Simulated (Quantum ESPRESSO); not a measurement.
# How BP (P6_3mc) screens a charge (Quantum ESPRESSO)

Aim: the relaxed cell of BP (P6_3mc) and its electronic and static dielectric tensors, which screen a charged defect from its periodic copies.

Calculated with Quantum ESPRESSO 7.5; Quantum ESPRESSO plane-wave DFT, PBEsol, GBRV 1.5 PBEsol potentials.

**1. The structure**

The structure is hexagonal, space group P6_3mc (No. 186). The conventional cell has a = 3.188 Å, b = 3.188 Å, c = 5.290 Å, α = 90.00°, β = 90.00°, γ = 120.00°. Nearest to B lie 4 P at 1.96 to 1.98 Å. P has 4 B at 1.96 to 1.98 Å nearest. Farther neighbours are not listed.

**2. Relaxing cell and atoms**

Linear response needs a structure at rest, so cell and atoms are relaxed first, and a last SCF run takes the basis of the final cell.

Input file pw.in:

```
&CONTROL
  calculation = 'vc-relax'
  prefix = 'pwscf'
  outdir = './tmp'
  pseudo_dir = './pseudo'
  tprnfor = .true.
  tstress = .true.
  disk_io = 'low'
  nstep = 70
  forc_conv_thr = 0.00019
  etot_conv_thr = 0.0001
/
&SYSTEM
  ibrav = 0
  A = 3.1883156
  nat = 4
  ntyp = 2
  ecutwfc = 40
  ecutrho = 324
  nbnd = 12
  occupations = 'fixed'
/
&ELECTRONS
  conv_thr = 4d-09
  electron_maxstep = 100
  mixing_beta = 0.5
/
&IONS
  ion_dynamics = 'bfgs'
/
&CELL
  press_conv_thr = 0.3
/
ATOMIC_SPECIES
B     10.8100 b_pbesol_v1.4.uspp.F.UPF
P     30.9738 p_pbesol_v1.5.uspp.F.UPF
CELL_PARAMETERS alat
   1.0000000000    0.0000000000    0.0000000000
  -0.5000000000    0.8660254023    0.0000000000
   0.0000000000    0.0000000000    1.6592063533
ATOMIC_POSITIONS alat
B      0.5000000050    0.2886751312    0.8302790378
B     -0.0000000050    0.5773502711    0.0006758611
P      0.5000000050    0.2886751312    1.4511296981
P     -0.0000000050    0.5773502711    0.6215265214
K_POINTS automatic
9 9 5 0 0 0
```

Started as:

```sh
$ OMP_NUM_THREADS=1 mpirun -n 4 pw.x -nk 4 -in pw.in > pw.out
```

The log of the run:

```text
[shortened: banners, details of potentials and solvers, and blank lines are left out]
     Message from routine setup:
     using ibrav=0 with symmetry is DISCOURAGED, use correct ibrav instead
     K-points division:     npool     =       4
     G-vector sticks info
     bravais-lattice index     =            0
     lattice parameter (alat)  =       6.0250  a.u.
     unit-cell volume          =     314.2762 (a.u.)^3
     number of atoms/cell      =            4
     number of atomic types    =            2
     number of electrons       =        16.00
     number of Kohn-Sham states=           12
     kinetic-energy cutoff     =      40.0000  Ry
     charge density cutoff     =     324.0000  Ry
     scf convergence threshold =      4.0E-09
     mixing beta               =       0.5000
     number of iterations used =            8  plain     mixing
     energy convergence thresh.=      1.0E-04
     force convergence thresh. =      1.9E-04
     press convergence thresh. =      3.0E-01
     Exchange-correlation= SLA  PW   PSX  PSC
                           (   1   4  10   8   0   0   0)
     nstep                     =           70
     crystal axes: (cart. coord. in units of alat)
               a(1) = (   1.000000   0.000000   0.000000 )
               a(2) = (  -0.500000   0.866025   0.000000 )
               a(3) = (   0.000000   0.000000   1.659206 )
     PseudoPot. # 1 for B  read from file:
     b_pbesol_v1.4.uspp.F.UPF
     Pseudo is Ultrasoft + core correction, Zval =  3.0
     PseudoPot. # 2 for P  read from file:
     p_pbesol_v1.5.uspp.F.UPF
     Pseudo is Ultrasoft + core correction, Zval =  5.0
[...]
atomic species   valence    mass     pseudopotential
     B                 3.00    10.81000     B ( 1.00)
     P                 5.00    30.97380     P ( 1.00)
     12 Sym. Ops. (no inversion) found ( 6 have fractional translation)
     site n.     atom                  positions (alat units)
         1        B      tau(   1) = (   0.5000000   0.2886751   0.8302790  )
         2        B      tau(   2) = (  -0.0000000   0.5773503   0.0006759  )
[...]
number of k points=    36
                       cart. coord. in units 2pi/alat
        k(    1) = (   0.0000000   0.0000000   0.0000000), wk =   0.0049383
        k(    2) = (   0.0000000   0.0000000   0.1205396), wk =   0.0098765
[...]
Dense  grid:    31041 G-vectors     FFT dimensions: (  36,  36,  60)
     Smooth grid:    10721 G-vectors     FFT dimensions: (  25,  25,  48)
     starting charge      15.9991, renormalised to      16.0000
     Self-consistent Calculation
     iteration #  1     ecut=    40.00 Ry     beta= 0.50
     total energy              =     -43.75765459 Ry
     estimated scf accuracy    <       0.30543417 Ry
     iteration #  2     ecut=    40.00 Ry     beta= 0.50
[...]
total energy              =     -43.79855947 Ry
     estimated scf accuracy    <       0.00000012 Ry
     iteration #  8     ecut=    40.00 Ry     beta= 0.50
[...]
k = 0.0000 0.0000 0.0000 (  1317 PWs)   bands (ev):
    -6.3046  -3.0431   0.1007   7.4063   7.4063   9.0926   9.5375   9.5375
    12.2291  12.2291  12.6851  12.6942
          k = 0.0000 0.0000 0.1205 (  1328 PWs)   bands (ev):
    -6.1272  -3.7107   1.0939   7.5472   7.5473   7.7911   9.2118   9.2118
    12.5364  12.5364  12.7863  13.1557
     [... the bands of further k-points are left out ...]
     highest occupied, lowest unoccupied level (ev):     9.5375   10.4045
!    total energy              =     -43.79855949 Ry
     estimated scf accuracy    <          7.2E-10 Ry
[...]
convergence has been achieved in   8 iterations
     Forces acting on atoms (cartesian axes, Ry/au):
     atom    1 type  1   force =     0.00000000    0.00000000    0.00017979
     atom    2 type  1   force =     0.00000000   -0.00000000    0.00017979
[...]
Total force =     0.000360     Total SCF correction =     0.000003
          total   stress  (Ry/bohr**3)                   (kbar)     P=      -13.93
  -0.00009152  -0.00000000   0.00000000          -13.46       -0.00        0.00
  -0.00000000  -0.00009152   0.00000000           -0.00      -13.46        0.00
[...]
number of scf cycles    =   1
     number of bfgs steps    =   0
     enthalpy           new  =     -43.7985594884 Ry
     new trust radius        =       0.0089637689 bohr
[...]
new unit-cell volume =    312.04880 a.u.^3 (    46.24086 Ang^3 )
[...]
CELL_PARAMETERS (alat=  6.02504328)
   0.997711930  -0.000000000   0.000000000
  -0.498855965   0.864043875   0.000000000
[...]
ATOMIC_POSITIONS (alat)
B                0.4988559698        0.2880146222        0.8282097235
B               -0.0000000050        0.5760292531        0.0007039179
[...]
Self-consistent Calculation
[...]
k = 0.0000 0.0000 0.0000 (  1317 PWs)   bands (ev):
[...]
k = 0.0000 0.0000 0.1209 (  1328 PWs)   bands (ev):
[...]
[... the bands of further k-points are left out ...]
     highest occupied, lowest unoccupied level (ev):     9.6572   10.4849
!    total energy              =     -43.79868397 Ry
[...]
convergence has been achieved in   6 iterations
     Forces acting on atoms (cartesian axes, Ry/au):
[...]
Total force =     0.000086     Total SCF correction =     0.000000
          total   stress  (Ry/bohr**3)                   (kbar)     P=        0.02
[...]
bfgs converged in   3 scf cycles and   2 bfgs steps
[...]
End of BFGS Geometry Optimization
     Final enthalpy           =     -43.7986839656 Ry
[...]
new unit-cell volume =    311.66887 a.u.^3 (    46.18456 Ang^3 )
[...]
CELL_PARAMETERS (alat=  6.02504328)
[...]
ATOMIC_POSITIONS (alat)
[...]
Self-consistent Calculation
[...]
c_bands:  1 eigenvalues not converged
     c_bands:  1 eigenvalues not converged
[...]
End of self-consistent calculation
          k = 0.0000 0.0000 0.0000 (  1305 PWs)   bands (ev):
    -6.2657  -2.9706   0.1522   7.5075   7.5075   9.2027   9.6572   9.6572
    12.3473  12.3473  12.8195  12.8509
          k = 0.0000 0.0000 0.1209 (  1328 PWs)   bands (ev):
    -6.0870  -3.6487   1.1578   7.6495   7.6495   7.8975   9.3282   9.3282
    12.6562  12.6562  12.9420  13.2906
     [... the bands of further k-points are left out ...]
     highest occupied, lowest unoccupied level (ev):     9.6572   10.4849
!    total energy              =     -43.79867858 Ry
[...]
The total energy is the sum of the following terms:
     one-electron contribution =      13.62456887 Ry
     hartree contribution      =       2.51256198 Ry
     xc contribution           =     -17.85626609 Ry
     ewald contribution        =     -42.07954335 Ry
     convergence has been achieved in  10 iterations
     Forces acting on atoms (cartesian axes, Ry/au):
     atom    1 type  1   force =     0.00000000   -0.00000000    0.00004301
     atom    2 type  1   force =     0.00000000   -0.00000000    0.00004301
[...]
Total force =     0.000086     Total SCF correction =     0.000001
          total   stress  (Ry/bohr**3)                   (kbar)     P=       -0.01
  -0.00000042   0.00000000   0.00000000           -0.06        0.00        0.00
  -0.00000000  -0.00000042   0.00000000           -0.00       -0.06        0.00
[...]
JOB DONE.
```

The job ended after 14 s (4 MPI ranks of Arm Neoverse V1, shared host; peak memory 0.34 GiB).

The volume goes from 46.57 to 46.18 Å³, a change of -0.8 %.

**3. Response to a field and to displacements**

After an SCF run on the relaxed cell, ph.x solves the response to a uniform field (electronic tensor, Born charges) and to each displacement at the zone centre; dynmat.x imposes the sum rule and adds the polar modes' share, which gives the static tensor.

Input file pw.in:

```
&CONTROL
  calculation = 'scf'
  prefix = 'pwscf'
  outdir = './tmp'
  pseudo_dir = './pseudo'
  tprnfor = .true.
  disk_io = 'low'
/
&SYSTEM
  ibrav = 0
  A = 3.17971964
  nat = 4
  ntyp = 2
  ecutwfc = 40
  ecutrho = 324
  nbnd = 12
  occupations = 'fixed'
/
&ELECTRONS
  conv_thr = 4d-09
  electron_maxstep = 100
  mixing_beta = 0.5
/
ATOMIC_SPECIES
B     10.8100 b_pbesol_v1.4.uspp.F.UPF
P     30.9738 p_pbesol_v1.5.uspp.F.UPF
CELL_PARAMETERS alat
   0.9999999993    0.0000000000    0.0000000000
  -0.4999999996    0.8660254016    0.0000000000
   0.0000000000    0.0000000000    1.6588217077
ATOMIC_POSITIONS alat
B      0.5000000046    0.2886751310    0.8301410362
B     -0.0000000050    0.5773502707    0.0007301823
P      0.5000000046    0.2886751310    1.4507388120
P     -0.0000000050    0.5773502707    0.6213279581
K_POINTS automatic
8 8 4 0 0 0
```

Input file ph.in:

```
dielectric tensors
&INPUTPH
  prefix = 'pwscf'
  outdir = './tmp'
  tr2_ph = 1d-15
  epsil = .true.
  trans = .true.
  fildyn = 'dyn'
  alpha_mix(1) = 0.5
/
0.0 0.0 0.0
```

Input file dynmat.in:

```
&INPUT
  fildyn = 'dyn'
  asr = 'crystal'
  lperm = .true.
/
```

Started as:

```sh
$ OMP_NUM_THREADS=1 mpirun -n 4 pw.x -nk 4 -in pw.in > pw.out
$ OMP_NUM_THREADS=1 mpirun -n 4 ph.x -nk 4 -in ph.in > ph.out
$ OMP_NUM_THREADS=1 dynmat.x -in dynmat.in > dynmat.out
```

The log of the run:

```text
[shortened: banners, details of potentials and solvers, and blank lines are left out]
[banner, memory and clock lines left out]
     ./tmp/pwscf.save/
     IMPORTANT: XC functional enforced from input :
     Exchange-correlation= PBESOL
                           (   1   4  10   8   0   0   0)
     Any further DFT definition will be discarded
     Please, verify this is what you really want
     G-vector sticks info
     Number and degeneracy of irreps per q-point
       N         xq(1)         xq(2)         xq(3)   N irreps
       1   0.000000000   0.000000000   0.000000000       8
        1   1   1   1   2   2   2   2
     Calculation of q =    0.0000000   0.0000000   0.0000000
     dielectric tensors
     bravais-lattice index     =            0
     lattice parameter (alat)  =       6.0088  a.u.
     unit-cell volume          =     311.6689 (a.u.)^3
     number of atoms/cell      =            4
     number of atomic types    =            2
     kinetic-energy cut-off    =      40.0000  Ry
     charge density cut-off    =     324.0000  Ry
     convergence threshold     =      1.0E-15
     beta                      =       0.5000
     number of iterations used =            4
     Exchange-correlation= PBESOL
                           (   1   4  10   8   0   0   0)
     crystal axes: (cart. coord. in units of alat)
               a(1) = (  1.0000  0.0000  0.0000 )
               a(2) = ( -0.5000  0.8660  0.0000 )
               a(3) = (  0.0000  0.0000  1.6588 )
     Atoms inside the unit cell:
     site n.  atom      mass           positions (alat units)
        1  B      10.8100   tau(    1) = (    0.50000    0.28868    0.83014  )
        2  B      10.8100   tau(    2) = (   -0.00000    0.57735    0.00073  )
        3  P      30.9738   tau(    3) = (    0.50000    0.28868    1.45074  )
        4  P      30.9738   tau(    4) = (   -0.00000    0.57735    0.62133  )
     Computing dynamical matrix for
                    q = (   0.0000000   0.0000000   0.0000000 )
     13 Sym.Ops. (with q -> -q+G )
     G cutoff =  296.3198  (  30669 G-vectors)     FFT grid: ( 36, 36, 60)
     G cutoff =  146.3308  (  10577 G-vectors)  smooth grid: ( 25, 25, 48)
     number of k points=    30
                       cart. coord. in units 2pi/alat
        k(    1) = (   0.0000000   0.0000000   0.0000000), wk =   0.0078125
[... left out ...]
     PseudoPot. # 1 for B  read from file:
     b_pbesol_v1.4.uspp.F.UPF
     Pseudo is Ultrasoft + core correction, Zval =  3.0
     PseudoPot. # 2 for P  read from file:
     p_pbesol_v1.5.uspp.F.UPF
     Pseudo is Ultrasoft + core correction, Zval =  5.0
[...]
Mode symmetry, C_6v (6mm)  point group:
     Electric field:
     Dielectric constant
     Born effective charges as d Force / d E
     Atomic displacements:
     There are    8 irreducible representations
     Representation     1      1 modes -  To be done
     Representation     2      1 modes -  To be done
     Representation     3      1 modes -  To be done
     Representation     4      1 modes -  To be done
     Representation     5      2 modes -  To be done
     Representation     6      2 modes -  To be done
[... left out ...]
      Ex  (       -0.61121        0.00000       -0.00000 )
      Ey  (        0.00000       -0.61121        0.00000 )
      Ez  (        0.00000        0.00000       -0.57152 )
           atom    2  B     Mean Z*:       -0.59798
      Ex  (       -0.61121        0.00000        0.00000 )
      Ey  (        0.00000       -0.61121       -0.00000 )
      Ez  (        0.00000        0.00000       -0.57152 )
           atom    3  P     Mean Z*:        0.55630
      Ex  (        0.53852        0.00000        0.00000 )
      Ey  (        0.00000        0.53852        0.00000 )
      Ez  (        0.00000        0.00000        0.59187 )
           atom    4  P     Mean Z*:        0.55630
      Ex  (        0.53852        0.00000        0.00000 )
      Ey  (        0.00000        0.53852        0.00000 )
      Ez  (        0.00000        0.00000        0.59187 )
          Effective charges Sum: Mean:       -0.08335
             -0.14538        0.00000        0.00000
[... left out ...]
          Effective charges (d Force / dE) in cartesian axis with asr applied:
           atom    1  B     Mean Z*:       -0.57714
      E*x (       -0.57486       -0.00000       -0.00000 )
      E*y (       -0.00000       -0.57486        0.00000 )
      E*z (        0.00000       -0.00000       -0.58169 )
           atom    2  B     Mean Z*:       -0.57714
      E*x (       -0.57486       -0.00000        0.00000 )
      E*y (       -0.00000       -0.57486       -0.00000 )
      E*z (        0.00000       -0.00000       -0.58169 )
           atom    3  P     Mean Z*:        0.57714
      E*x (        0.57486        0.00000        0.00000 )
      E*y (        0.00000        0.57486        0.00000 )
      E*z (        0.00000        0.00000        0.58169 )
           atom    4  P     Mean Z*:        0.57714
      E*x (        0.57486        0.00000        0.00000 )
      E*y (        0.00000        0.57486        0.00000 )
      E*z (        0.00000       -0.00000        0.58169 )
     Representation #   1 mode #   1
     Self-consistent Calculation
[... left out ...]
     Self-consistent Calculation
[... left out ...]
     Self-consistent Calculation
[... left out ...]
          Dielectric constant in cartesian axis
          (       9.418530363      -0.000000000       0.000000000 )
          (      -0.000000000       9.418530394      -0.000000000 )
          (      -0.000000000       0.000000000       9.522540578 )
[... left out ...]
     freq (    1) =       0.137152 [THz] =       4.574908 [cm-1]
     freq (    2) =       0.137152 [THz] =       4.574908 [cm-1]
     freq (    3) =       0.454485 [THz] =      15.159978 [cm-1]
     freq (    4) =       6.263467 [THz] =     208.926778 [cm-1]
     freq (    5) =       6.263467 [THz] =     208.926778 [cm-1]
     freq (    6) =      15.371265 [THz] =     512.730195 [cm-1]
     freq (    7) =      22.891811 [THz] =     763.588609 [cm-1]
     freq (    8) =      23.107485 [THz] =     770.782722 [cm-1]
     freq (    9) =      23.107485 [THz] =     770.782723 [cm-1]
     freq (   10) =      23.948746 [THz] =     798.844167 [cm-1]
     freq (   11) =      24.229704 [THz] =     808.215923 [cm-1]
     freq (   12) =      24.229704 [THz] =     808.215925 [cm-1]
[... left out ...]
     freq (   1-   2) =          4.6  [cm-1]   --> E_1             I+R
     freq (   3-   3) =         15.2  [cm-1]   --> A_1             I+R
     freq (   4-   5) =        208.9  [cm-1]   --> E_2             R
     freq (   6-   6) =        512.7  [cm-1]   --> B_1
     freq (   7-   7) =        763.6  [cm-1]   --> B_1
     freq (   8-   9) =        770.8  [cm-1]   --> E_2             R
     freq (  10-  10) =        798.8  [cm-1]   --> A_1             I+R
     freq (  11-  12) =        808.2  [cm-1]   --> E_1             I+R
```

Run time: 98 s. Hardware: 4 MPI ranks; peak memory 0.4 GiB.

dynmat.x ends with

```
# mode   [cm-1]    [THz]      IR
    1     -0.00   -0.0000    0.0000
    2      0.00    0.0000    0.0000
    3      0.00    0.0000    0.0000
    4    208.93    6.2635    0.0000
    5    208.93    6.2635    0.0000
    6    512.73   15.3713    0.0000
    7    763.59   22.8918    0.0000
    8    770.78   23.1075    0.0000
    9    770.78   23.1075    0.0000
   10    798.64   23.9427    1.9484
   11    808.24   24.2305    1.9029
   12    808.24   24.2305    1.9029

Electronic dielectric permittivity tensor (relative, adimensional)
         9.418530   -0.000000   -0.000000
        -0.000000    9.418530    0.000000
         0.000000   -0.000000    9.522541

 ... with zone-center polar mode contributions
         9.553050   -0.000000    0.000000
        -0.000000    9.553050    0.000000
         0.000000    0.000000    9.663608
```

Electronic dielectric tensor:

```
9.42 0.00 0.00
0.00 9.42 0.00
0.00 0.00 9.52
```

Static dielectric tensor:

```
9.55 0.00 0.00
0.00 9.55 0.00
0.00 0.00 9.66
```

Optical modes at the zone centre without the long-range field (cm⁻¹): 209, 209, 513, 764, 771, 771, 799, 808, 808.

**4. Results**

* electronic dielectric constant, mean: 9.45
* static dielectric constant, mean: 9.59
* lowest optical mode: 209 cm⁻¹
* highest optical mode without the long-range field: 808 cm⁻¹

The electrons alone screen by 9.45 on average and the ions raise this to 9.59, so the ions give 1 % of the static constant. All optical modes are real, so the cell is stable against zone-centre distortions; other wavevectors weren't tested. A semilocal functional tends to give too large an electronic constant, the mesh wasn't converged for it, and all is harmonic and at 0 K.

[Logs are printed without paths, hosts, clocks, repeated set-up lines and the standing remarks that a program may print on its own settings, such as how far it seeks lower states.]

[Hosts, paths, dates, database ids (printed as entryN), source tags and the programs' standing remarks are cut or masked in the printed files.]
